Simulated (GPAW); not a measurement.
## Ga2O3 (C2/m): dielectric function

Wanted: the dielectric function of Ga2O3 (C2/m), with cost.

Program: GPAW 26.7.0. Level of theory: PBE and many-body steps on it, plane waves. Results are calculated unless marked as measured.

## 1. The starting structure

It takes space group C2/m (No. 12, monoclinic). Conventional cell: a = 12.214 Å, b = 3.037 Å, c = 5.798 Å, α = 90.00°, β = 103.83°, γ = 90.00°. Nearest to Ga lie 4 O at 1.83 to 1.86 Å. Nearest to Ga lie 6 O at 1.94 to 2.07 Å. Nearest to O lie 3 Ga at 1.83 to 1.94 Å. Nearest to O lie 4 Ga at 1.86 to 2.07 Å. Nearest to O lie 3 Ga at 1.83 to 1.94 Å. Farther neighbours and most contacts between anions are not listed.

As a file:

```cif
data_structure
_symmetry_space_group_name_H-M 'C2/m'
_symmetry_Int_Tables_number 12
_cell_length_a 12.2140
_cell_length_b 3.0371
_cell_length_c 5.7981
_cell_angle_alpha 90.000
_cell_angle_beta 103.830
_cell_angle_gamma 90.000
_cell_volume 208.85
loop_
_atom_site_label
_atom_site_type_symbol
_atom_site_symmetry_multiplicity
_atom_site_Wyckoff_symbol
_atom_site_fract_x
_atom_site_fract_y
_atom_site_fract_z
_atom_site_occupancy
Ga1 Ga 4 i 0.09050 0.00000 0.79460 1
Ga2 Ga 4 i 0.15866 0.50000 0.31402 1
O1 O 4 i 0.16450 0.00000 0.10980 1
O2 O 4 i 0.17330 0.00000 0.56320 1
O3 O 4 i 0.49590 0.00000 0.25660 1
```

The cell and positions come from the Crystallography Open Database and are kept as given unless a step says otherwise.

## 2. Empty states on the mesh, 8×8×4 mesh, 138 bands

This step: GPAW 26.7.0; DFT, PBE, plane waves, PAW.

The sums over transitions need many empty states on a uniform mesh; this step solves for them.

run.py

```python
import json
import numpy as np
from gpaw.mpi import world
from gpaw import GPAW

calc = GPAW('gs.gpw').fixed_density(kpts={'size': (8, 8, 4), 'gamma': True},
    nbands=161,
    convergence={'bands': 138},
    txt='nscf.txt')
calc.write('full.gpw', mode='all')
res = {}
kpts = calc.get_ibz_k_points()
res['kpts'] = kpts
res['eigenvalues'] = [calc.get_eigenvalues(kpt=k) for k in range(len(kpts))]
res['n_electrons'] = calc.get_number_of_electrons()

if world.rank == 0:
    with open('result.json', 'w') as f:
        json.dump(res, f, default=lambda x: x.tolist())
```

The run is started by

```bash
$ mpirun -n 8 gpaw python run.py
```

Numbers of over 12 decimals in the logs are rounded to 6 here.

What it wrote:

```text
Diagonalizing LCAO Hamiltonian
Converting LCAO to pw mode
convergence criteria:
- Maximum integral of absolute [eigenst]ate change: 4e-08 eV^2 / valence electron
maximum number of iterations: 100

SCF iterations
|iter     |     time |      energy | eigst |  dens |
|iter:   1|  |             | +3.97 |       |
|iter:   2|  |             | +2.72 |       |
|iter:   3|  |             | +1.62 |       |
[...]
|iter:  12|  |             | -6.80 |       |
|iter:  13|  |             | -7.25 |       |
|iter:  14|  |             | -7.76c|       |
SCF steps: 14
  __  _  _
 | _ |_)|_||  |
 |__||  | ||/\| - 26.7.0

Input parameters:
  mode=PW(ecut=600.0),
  convergence={'bands': 138},
  gpts=array([36, 36, 35]),
  kpts=MonkhorstPack(size=(8, 8, 4), gamma=True),
  maxiter=100,
  nbands=161,
  occupations=Occupations(name='fermi-dirac', width=0.001, fixmagmom=False),
  parallel={},
  xc=XC(name='PBE')
# Writing to full.gpw (mode='all')
  [... matrices ...]

timing:  # [seconds]
  Total: 0.431  # ━━━━━━━━━━━━━━━━━━━━━━━━━━━━━━━━━━━━━━━━━━━━━━━━━━━━━━━━━━━
```

Wall time 3.3 min (8 MPI ranks of AMD EPYC 7R43, shared host); peak memory 3 GiB; 26 min of CPU time.

Numbers from this step:

```yaml
gap: 2.430 eV
k_of_the_valence_top: 0.5, 0.375, 0.5
k_of_the_conduction_bottom: 0, 0, 0
least_direct_gap: 2.460 eV
k_points_computed: 78
lowest_point_of_the_top_converged_band_above_the_valence_top: 52.7421 eV
```

On this mesh the gap is 2.430 eV.

## 3. RPA response

The response function is computed on a frequency grid, with local fields up to the given cutoff.

This step: linear response, RPA, on PBE, plane waves, PAW.

run.py

```python
import json
import numpy as np
from gpaw.mpi import world
from gpaw.response.df import DielectricFunction

df = DielectricFunction('full.gpw',
    ecut=50,
    nbands=138,
    eta=0.2,
    frequencies={'type': 'nonlinear', 'domega0': 0.05, 'omega2': 10.0},
    intraband=False,
    txt='df.txt')
res = {'optical': {}, 'eels': []}
for d in 'xyz':
    y0, y = df.get_dielectric_function(direction=d, xc='RPA', filename=None)
    res['optical'][d] = [y0.real, y0.imag, y.real, y.imag]
res['w'] = df.get_frequencies()
for q_c in [[0.125, 0, 0], [0.25, 0, 0], [0.5, 0, 0], [0.75, 0, 0], [1.25, 0, 0]]:
    res['eels'].append(df.get_eels_spectrum(q_c=q_c, xc='RPA', filename=None))

if world.rank == 0:
    with open('result.json', 'w') as f:
        json.dump(res, f, default=lambda x: x.tolist())
```

The run is started by

```bash
$ mpirun -n 8 gpaw python run.py
```

What it wrote:

```text
Using integrator: PointIntegrator
NonLinearFrequencyDescriptor(from 0.000 to 75.623 eV, 367 points)
Nonperiodic BCs:  [False False False]
Using integrator: PointIntegrator
NonLinearFrequencyDescriptor(from 0.000 to 75.623 eV, 367 points)
Nonperiodic BCs:  [False False False]

Calculating chi0 body with:
    Ground state adapter containing:
    Number of spins: 1
    Number of kpoints: 256
    Number of irreducible kpoints: 78
    Number of completely occupied states: 24
    Number of partially occupied states: 24
    Occupied states memory: 16.611328125 M / cpu

    Linear response parametrization:
    q_c: [0.0, 0.0, 0.0]
    Number of frequency points: 367
    Planewave cutoff: 50.0
    Number of bands: 138
    Number of planewaves: 83
    Broadening (eta): 0.2
    comm.size: 8
    kncomm.size: 8
    blockcomm.size: 1

    Memory estimate of potentially large arrays:
        chi0_wGG: 38.578232 M / cpu
Integrating chi0 body.

Symmetries of q_c:
    Direct symmetries (Uq -> q): 4
    Indirect symmetries (TUq -> q): 0
In total 4 allowed symmetries.

  [... matrices ...]
78 groups of equivalent kpoints. 69.53125% reduction.

Integral kind: spectral function

Calculating chi0 optical extensions with:
    Ground state adapter containing:
    Number of spins: 1
    Number of kpoints: 256
    Number of irreducible kpoints: 78
    Number of completely occupied states: 24
    Number of partially occupied states: 24
    Occupied states memory: 16.611328125 M / cpu

    Linear response parametrization:
    Number of frequency points: 367
    Planewave cutoff: 50.0
    Number of bands: 138
    Number of planewaves: 83
    Broadening (eta): 0.2
Integrating chi0 head and wings.

Symmetries of q_c:
    Direct symmetries (Uq -> q): 4
    Indirect symmetries (TUq -> q): 0
In total 4 allowed symmetries.

  [... matrices ...]
78 groups of equivalent kpoints. 69.53125% reduction.

Integral kind: spectral function wings

Calculating chi0 body with:
    Ground state adapter containing:
    Number of spins: 1
    Number of kpoints: 256
    Number of irreducible kpoints: 78
    Number of completely occupied states: 24
    Number of partially occupied states: 24
    Occupied states memory: 16.611328125 M / cpu

    Linear response parametrization:
    q_c: [0.125, 0.0, 0.0]
    Number of frequency points: 367
    Planewave cutoff: 50.0
    Number of bands: 138
    Number of planewaves: 87
    Broadening (eta): 0.2
    comm.size: 8
    kncomm.size: 8
    blockcomm.size: 1

    Memory estimate of potentially large arrays:
        chi0_wGG: 42.386215 M / cpu
Integrating chi0 body.

Symmetries of q_c:
    Direct symmetries (Uq -> q): 1
    Indirect symmetries (TUq -> q): 0
In total 1 allowed symmetries.

  [... matrices ...]
256 groups of equivalent kpoints. 0.0% reduction.

Integral kind: spectral function

[... 4 further calls ...]
```

Wall time 5.3 min (8 MPI ranks); peak memory 4 GiB; 42 min of CPU time.

Numbers from this step:

- ε at zero frequency: 3.806
- the same without local fields: 3.957

The static value is 3.81.

RPA, broadening 0.2 eV. The ε₂ by photon energy; read off at these points:

| photon energy (eV) | xx, no local fields | xx, local fields | yy, no local fields | yy, local fields | zz, no local fields | zz, local fields |
| --- | --- | --- | --- | --- | --- | --- |
| 0.0 | 0 | 0 | 0 | 0 | 0 | 0 |
| 2.0 | 0.0840 | 0.0838 | 0.0533 | 0.0529 | 0.124 | 0.126 |
| 4.0 | 1.13 | 1.15 | 0.957 | 0.977 | 0.836 | 0.861 |
| 6.0 | 1.73 | 1.71 | 1.90 | 1.95 | 1.81 | 1.83 |
| 8.0 | 2.93 | 2.79 | 3.08 | 3.01 | 3.22 | 3.23 |
| 9.0 | 3.64 | 3.26 | 4.26 | 3.90 | 3.17 | 2.89 |
| 10.0 | 3.52 | 3.08 | 4.76 | 4.13 | 3.43 | 3.09 |
| 10.6 | 3.33 | 2.91 | 5.21 | 4.64 | 3.17 | 2.90 |
| 12.0 | 2.92 | 2.49 | 3.59 | 2.93 | 2.90 | 2.60 |
| 14.0 | 3.24 | 2.68 | 2.96 | 2.65 | 3.05 | 2.62 |
| 14.4 | 3.26 | 2.77 | 2.70 | 2.47 | 2.90 | 2.54 |
| 16.0 | 2.64 | 2.49 | 2.13 | 1.93 | 2.70 | 2.36 |
| 18.0 | 1.76 | 1.72 | 1.64 | 1.62 | 1.71 | 1.64 |
| 20.0 | 1.10 | 1.17 | 0.902 | 0.977 | 1.09 | 1.12 |
| 22.0 | 0.671 | 0.705 | 0.485 | 0.523 | 0.661 | 0.709 |
| 24.0 | 0.453 | 0.482 | 0.363 | 0.372 | 0.448 | 0.465 |
| 26.0 | 0.347 | 0.367 | 0.304 | 0.302 | 0.355 | 0.364 |
| 28.0 | 0.265 | 0.282 | 0.270 | 0.261 | 0.267 | 0.288 |
| 30.0 | 0.239 | 0.245 | 0.246 | 0.219 | 0.232 | 0.230 |
| 32.0 | 0.209 | 0.184 | 0.215 | 0.176 | 0.223 | 0.191 |
| 34.0 | 0.233 | 0.179 | 0.250 | 0.201 | 0.235 | 0.193 |
| 36.0 | 0.254 | 0.195 | 0.220 | 0.179 | 0.225 | 0.187 |
| 38.0 | 0.224 | 0.193 | 0.226 | 0.198 | 0.228 | 0.185 |

Optical limit, local fields. The loss function by energy loss; read off at these points:

| energy loss (eV) | xx | yy | zz |
| --- | --- | --- | --- |
| 0 | 0 | 0 | 0 |
| 1 | 0.00172 | 0.00134 | 0.00191 |
| 2 | 0.00519 | 0.00324 | 0.00708 |
| 3 | 0.0241 | 0.0115 | 0.0262 |
| 4 | 0.0628 | 0.0435 | 0.0424 |
| 5 | 0.0634 | 0.0623 | 0.0748 |
| 6 | 0.0847 | 0.0835 | 0.0748 |
| 7 | 0.110 | 0.0953 | 0.103 |
| 8 | 0.148 | 0.120 | 0.189 |
| 9 | 0.187 | 0.146 | 0.200 |
| 10 | 0.226 | 0.183 | 0.244 |
| 11 | 0.281 | 0.275 | 0.302 |
| 12 | 0.295 | 0.298 | 0.289 |
| 13 | 0.302 | 0.333 | 0.303 |
| 14 | 0.311 | 0.368 | 0.346 |
| 15 | 0.397 | 0.446 | 0.377 |
| 16 | 0.381 | 0.513 | 0.417 |
| 17 | 0.450 | 0.506 | 0.505 |
| 18 | 0.575 | 0.615 | 0.610 |
| 19 | 0.711 | 0.667 | 0.738 |
| 20 | 0.825 | 0.953 | 0.860 |
| 21 | 1.19 | 1.28 | 1.15 |
| 22 | 1.41 | 1.90 | 1.40 |
| 23 | 1.64 | 2.21 | 1.65 |
| 24 | 1.81 | 1.90 | 1.84 |
| 25 | 1.69 | 1.48 | 1.63 |
| 26 | 1.47 | 1.22 | 1.41 |
| 27 | 1.26 | 1.04 | 1.23 |
| 28 | 1.06 | 0.847 | 1.03 |
| 29 | 0.768 | 0.730 | 0.814 |
| 30 | 0.745 | 0.592 | 0.692 |
| 31 | 0.512 | 0.508 | 0.515 |
| 32 | 0.441 | 0.391 | 0.438 |
| 33 | 0.366 | 0.359 | 0.381 |
| 34 | 0.339 | 0.372 | 0.375 |
| 35 | 0.316 | 0.333 | 0.337 |
| 36 | 0.317 | 0.305 | 0.328 |
| 37 | 0.358 | 0.311 | 0.302 |
| 38 | 0.322 | 0.312 | 0.294 |
| 39 | 0.307 | 0.312 | 0.299 |

RPA, local fields; q along the first reciprocal vector. The -Im 1/eps(q) by energy loss; read off at these points:

| energy loss (eV) | q = 0.267 1/A | q = 0.534 1/A | q = 1.068 1/A | q = 1.602 1/A | q = 2.669 1/A |
| --- | --- | --- | --- | --- | --- |
| 0.0 | 0 | 0 | 0 | 0 | 0 |
| 2.0 | 0.00274 | 0.00213 | 0.00136 | 9.5e-4 | 3.6e-4 |
| 4.0 | 0.0294 | 0.0147 | 0.00681 | 0.00352 | 0.00143 |
| 6.0 | 0.0838 | 0.0657 | 0.0231 | 0.0167 | 0.00524 |
| 8.0 | 0.114 | 0.109 | 0.0662 | 0.0475 | 0.0176 |
| 10.0 | 0.170 | 0.158 | 0.134 | 0.0896 | 0.0375 |
| 12.0 | 0.270 | 0.243 | 0.166 | 0.140 | 0.0540 |
| 14.0 | 0.359 | 0.348 | 0.264 | 0.201 | 0.0795 |
| 16.0 | 0.490 | 0.513 | 0.456 | 0.321 | 0.111 |
| 18.0 | 0.615 | 0.652 | 0.651 | 0.469 | 0.129 |
| 20.0 | 0.944 | 0.939 | 0.738 | 0.509 | 0.136 |
| 22.0 | 1.72 | 1.32 | 0.781 | 0.438 | 0.153 |
| 23.0 | 2.00 | 1.48 | 0.720 | 0.408 | 0.146 |
| 23.2 | 2.00 | 1.52 | 0.706 | 0.405 | 0.150 |
| 24.0 | 1.66 | 1.36 | 0.674 | 0.398 | 0.160 |
| 26.0 | 1.09 | 1.11 | 0.783 | 0.501 | 0.201 |
| 27.2 | 0.898 | 0.946 | 0.846 | 0.553 | 0.218 |
| 28.0 | 0.796 | 0.854 | 0.784 | 0.563 | 0.230 |
| 30.0 | 0.662 | 0.731 | 0.750 | 0.542 | 0.274 |
| 32.0 | 0.481 | 0.570 | 0.745 | 0.610 | 0.287 |
| 33.6 | 0.413 | 0.450 | 0.609 | 0.647 | 0.263 |
| 34.0 | 0.419 | 0.443 | 0.570 | 0.636 | 0.267 |
| 36.0 | 0.357 | 0.394 | 0.485 | 0.496 | 0.261 |
| 38.0 | 0.366 | 0.397 | 0.482 | 0.498 | 0.266 |

## 4. ALDA response

This step: linear response, ALDA, on PBE, plane waves, PAW.

run.py: that of step 3 with these lines changed.

```diff
@@ -14,7 +14,7 @@
 for d in 'xyz':
-    y0, y = df.get_dielectric_function(direction=d, xc='RPA', filename=None)
+    y0, y = df.get_dielectric_function(direction=d, xc='ALDA', filename=None)
     res['optical'][d] = [y0.real, y0.imag, y.real, y.imag]
 res['w'] = df.get_frequencies()
-for q_c in [[0.125, 0, 0], [0.25, 0, 0], [0.5, 0, 0], [0.75, 0, 0], [1.25, 0, 0]]:
-    res['eels'].append(df.get_eels_spectrum(q_c=q_c, xc='RPA', filename=None))
+for q_c in [[0.5, 0, 0]]:
+    res['eels'].append(df.get_eels_spectrum(q_c=q_c, xc='ALDA', filename=None))
```

The run is started by

```bash
$ mpirun -n 8 gpaw python run.py
```

What it wrote:

```text
Using integrator: PointIntegrator
NonLinearFrequencyDescriptor(from 0.000 to 75.623 eV, 367 points)
Nonperiodic BCs:  [False False False]
Using integrator: PointIntegrator
NonLinearFrequencyDescriptor(from 0.000 to 75.623 eV, 367 points)
Nonperiodic BCs:  [False False False]

Calculating chi0 body with:
    Ground state adapter containing:
    Number of spins: 1
    Number of kpoints: 256
    Number of irreducible kpoints: 78
    Number of completely occupied states: 24
    Number of partially occupied states: 24
    Occupied states memory: 16.611328125 M / cpu

    Linear response parametrization:
    q_c: [0.0, 0.0, 0.0]
    Number of frequency points: 367
    Planewave cutoff: 50.0
    Number of bands: 138
    Number of planewaves: 83
    Broadening (eta): 0.2
    comm.size: 8
    kncomm.size: 8
    blockcomm.size: 1

    Memory estimate of potentially large arrays:
        chi0_wGG: 38.578232 M / cpu
Integrating chi0 body.

Symmetries of q_c:
    Direct symmetries (Uq -> q): 4
    Indirect symmetries (TUq -> q): 0
In total 4 allowed symmetries.

  [... matrices ...]
78 groups of equivalent kpoints. 69.53125% reduction.

Integral kind: spectral function

Calculating chi0 optical extensions with:
    Ground state adapter containing:
    Number of spins: 1
    Number of kpoints: 256
    Number of irreducible kpoints: 78
    Number of completely occupied states: 24
    Number of partially occupied states: 24
    Occupied states memory: 16.611328125 M / cpu

    Linear response parametrization:
    Number of frequency points: 367
    Planewave cutoff: 50.0
    Number of bands: 138
    Number of planewaves: 83
    Broadening (eta): 0.2
Integrating chi0 head and wings.

Symmetries of q_c:
    Direct symmetries (Uq -> q): 4
    Indirect symmetries (TUq -> q): 0
[...]
RSHE of atom 2
      (l,m)   max weight  avg weight  included
[...]
[... further lines of this kind ...]
      In total: 0.999998 of the surface norm square is covered on average
      In total: 0.999998 of the surface norm square could be covered on average

[...]
(4,-2)  0.00000000  0.00000000  yes
      (4,-1)  0.00000000  0.00000000  yes
[...]
[... further lines of this kind ...]
[...]
Calculating ALDA kernel
Calculating f(G)
    Calculating PAW corrections

[...]
Calculating ALDA kernel
Calculating f(G)
    Calculating PAW corrections

[...]
[... matrices ...]

Calculating chi0 body with:
    Ground state adapter containing:
    Number of spins: 1
    Number of kpoints: 256
    Number of irreducible kpoints: 78
    Number of completely occupied states: 24
    Number of partially occupied states: 24
    Occupied states memory: 16.611328125 M / cpu

    Linear response parametrization:
    q_c: [0.5, 0.0, 0.0]
    Number of frequency points: 367
    Planewave cutoff: 50.0
    Number of bands: 138
    Number of planewaves: 88
    Broadening (eta): 0.2
    comm.size: 8
    kncomm.size: 8
    blockcomm.size: 1

    Memory estimate of potentially large arrays:
        chi0_wGG: 43.3662109375 M / cpu
Integrating chi0 body.

Symmetries of q_c:
    Direct symmetries (Uq -> q): 2
    Indirect symmetries (TUq -> q): 0
In total 2 allowed symmetries.

  [... matrices ...]
132 groups of equivalent kpoints. 48.4375% reduction.

Integral kind: spectral function

Calculating ALDA kernel
Calculating f(G)
    Calculating PAW corrections

[...]
RSHE of atom 8
      (l,m)   max weight  avg weight  included
      In total: 1.000000 of the surface norm square is covered on average
      In total: 1.000000 of the surface norm square could be covered on average

    RSHE of atom 9
      (l,m)   max weight  avg weight  included
      In total: 1.000000 of the surface norm square is covered on average
      In total: 1.000000 of the surface norm square could be covered on average
```

It took 92 s on 8 MPI ranks; peak memory 4 GiB.

This step gave:

- ε at zero frequency: 3.855
- the same without local fields: 3.957

The static value is 3.86.

ALDA, broadening 0.2 eV. ε₂ against photon energy; read off at these points:

| photon energy (eV) | xx, no local fields | xx, local fields | yy, no local fields | yy, local fields | zz, no local fields | zz, local fields |
| --- | --- | --- | --- | --- | --- | --- |
| 0.0 | 0 | 0 | 0 | 0 | 0 | 0 |
| 2.0 | 0.0840 | 0.0841 | 0.0533 | 0.0530 | 0.124 | 0.126 |
| 4.0 | 1.13 | 1.15 | 0.957 | 0.970 | 0.836 | 0.856 |
| 6.0 | 1.73 | 1.70 | 1.90 | 1.93 | 1.81 | 1.83 |
| 8.0 | 2.93 | 2.82 | 3.08 | 3.02 | 3.22 | 3.21 |
| 9.0 | 3.64 | 3.37 | 4.26 | 4.01 | 3.17 | 2.97 |
| 10.0 | 3.52 | 3.18 | 4.76 | 4.33 | 3.43 | 3.18 |
| 10.6 | 3.33 | 3.00 | 5.21 | 4.79 | 3.17 | 2.95 |
| 12.0 | 2.92 | 2.57 | 3.59 | 3.12 | 2.90 | 2.71 |
| 14.0 | 3.24 | 2.89 | 2.96 | 2.78 | 3.05 | 2.79 |
| 14.4 | 3.26 | 2.98 | 2.70 | 2.58 | 2.90 | 2.70 |
| 16.0 | 2.64 | 2.64 | 2.13 | 2.02 | 2.70 | 2.48 |
| 18.0 | 1.76 | 1.73 | 1.64 | 1.64 | 1.71 | 1.67 |
| 20.0 | 1.10 | 1.16 | 0.902 | 0.952 | 1.09 | 1.12 |
| 22.0 | 0.671 | 0.703 | 0.485 | 0.511 | 0.661 | 0.699 |
| 24.0 | 0.453 | 0.477 | 0.363 | 0.371 | 0.448 | 0.460 |
| 26.0 | 0.347 | 0.363 | 0.304 | 0.303 | 0.355 | 0.364 |
| 28.0 | 0.265 | 0.276 | 0.270 | 0.265 | 0.267 | 0.284 |
| 30.0 | 0.239 | 0.245 | 0.246 | 0.230 | 0.232 | 0.234 |
| 32.0 | 0.209 | 0.194 | 0.215 | 0.190 | 0.223 | 0.205 |
| 34.0 | 0.233 | 0.199 | 0.250 | 0.225 | 0.235 | 0.211 |
| 36.0 | 0.254 | 0.222 | 0.220 | 0.201 | 0.225 | 0.206 |
| 38.0 | 0.224 | 0.212 | 0.226 | 0.218 | 0.228 | 0.208 |

(Part 1 of 2 ends here.)

[Paths, hosts, dates, memory and timing lines, banners, echoed tables and standing remarks are left out of the program output.]

[Logs are printed without paths, hosts, clocks, repeated set-up lines and the standing remarks that a program may print on its own settings, such as how far it seeks lower states.]

[Runs of the session that timed out or met a known fault of the program may be left out.]

[Hosts, paths, dates, database ids (printed as entryN), source tags and the programs' standing remarks are cut or masked in the printed files.]
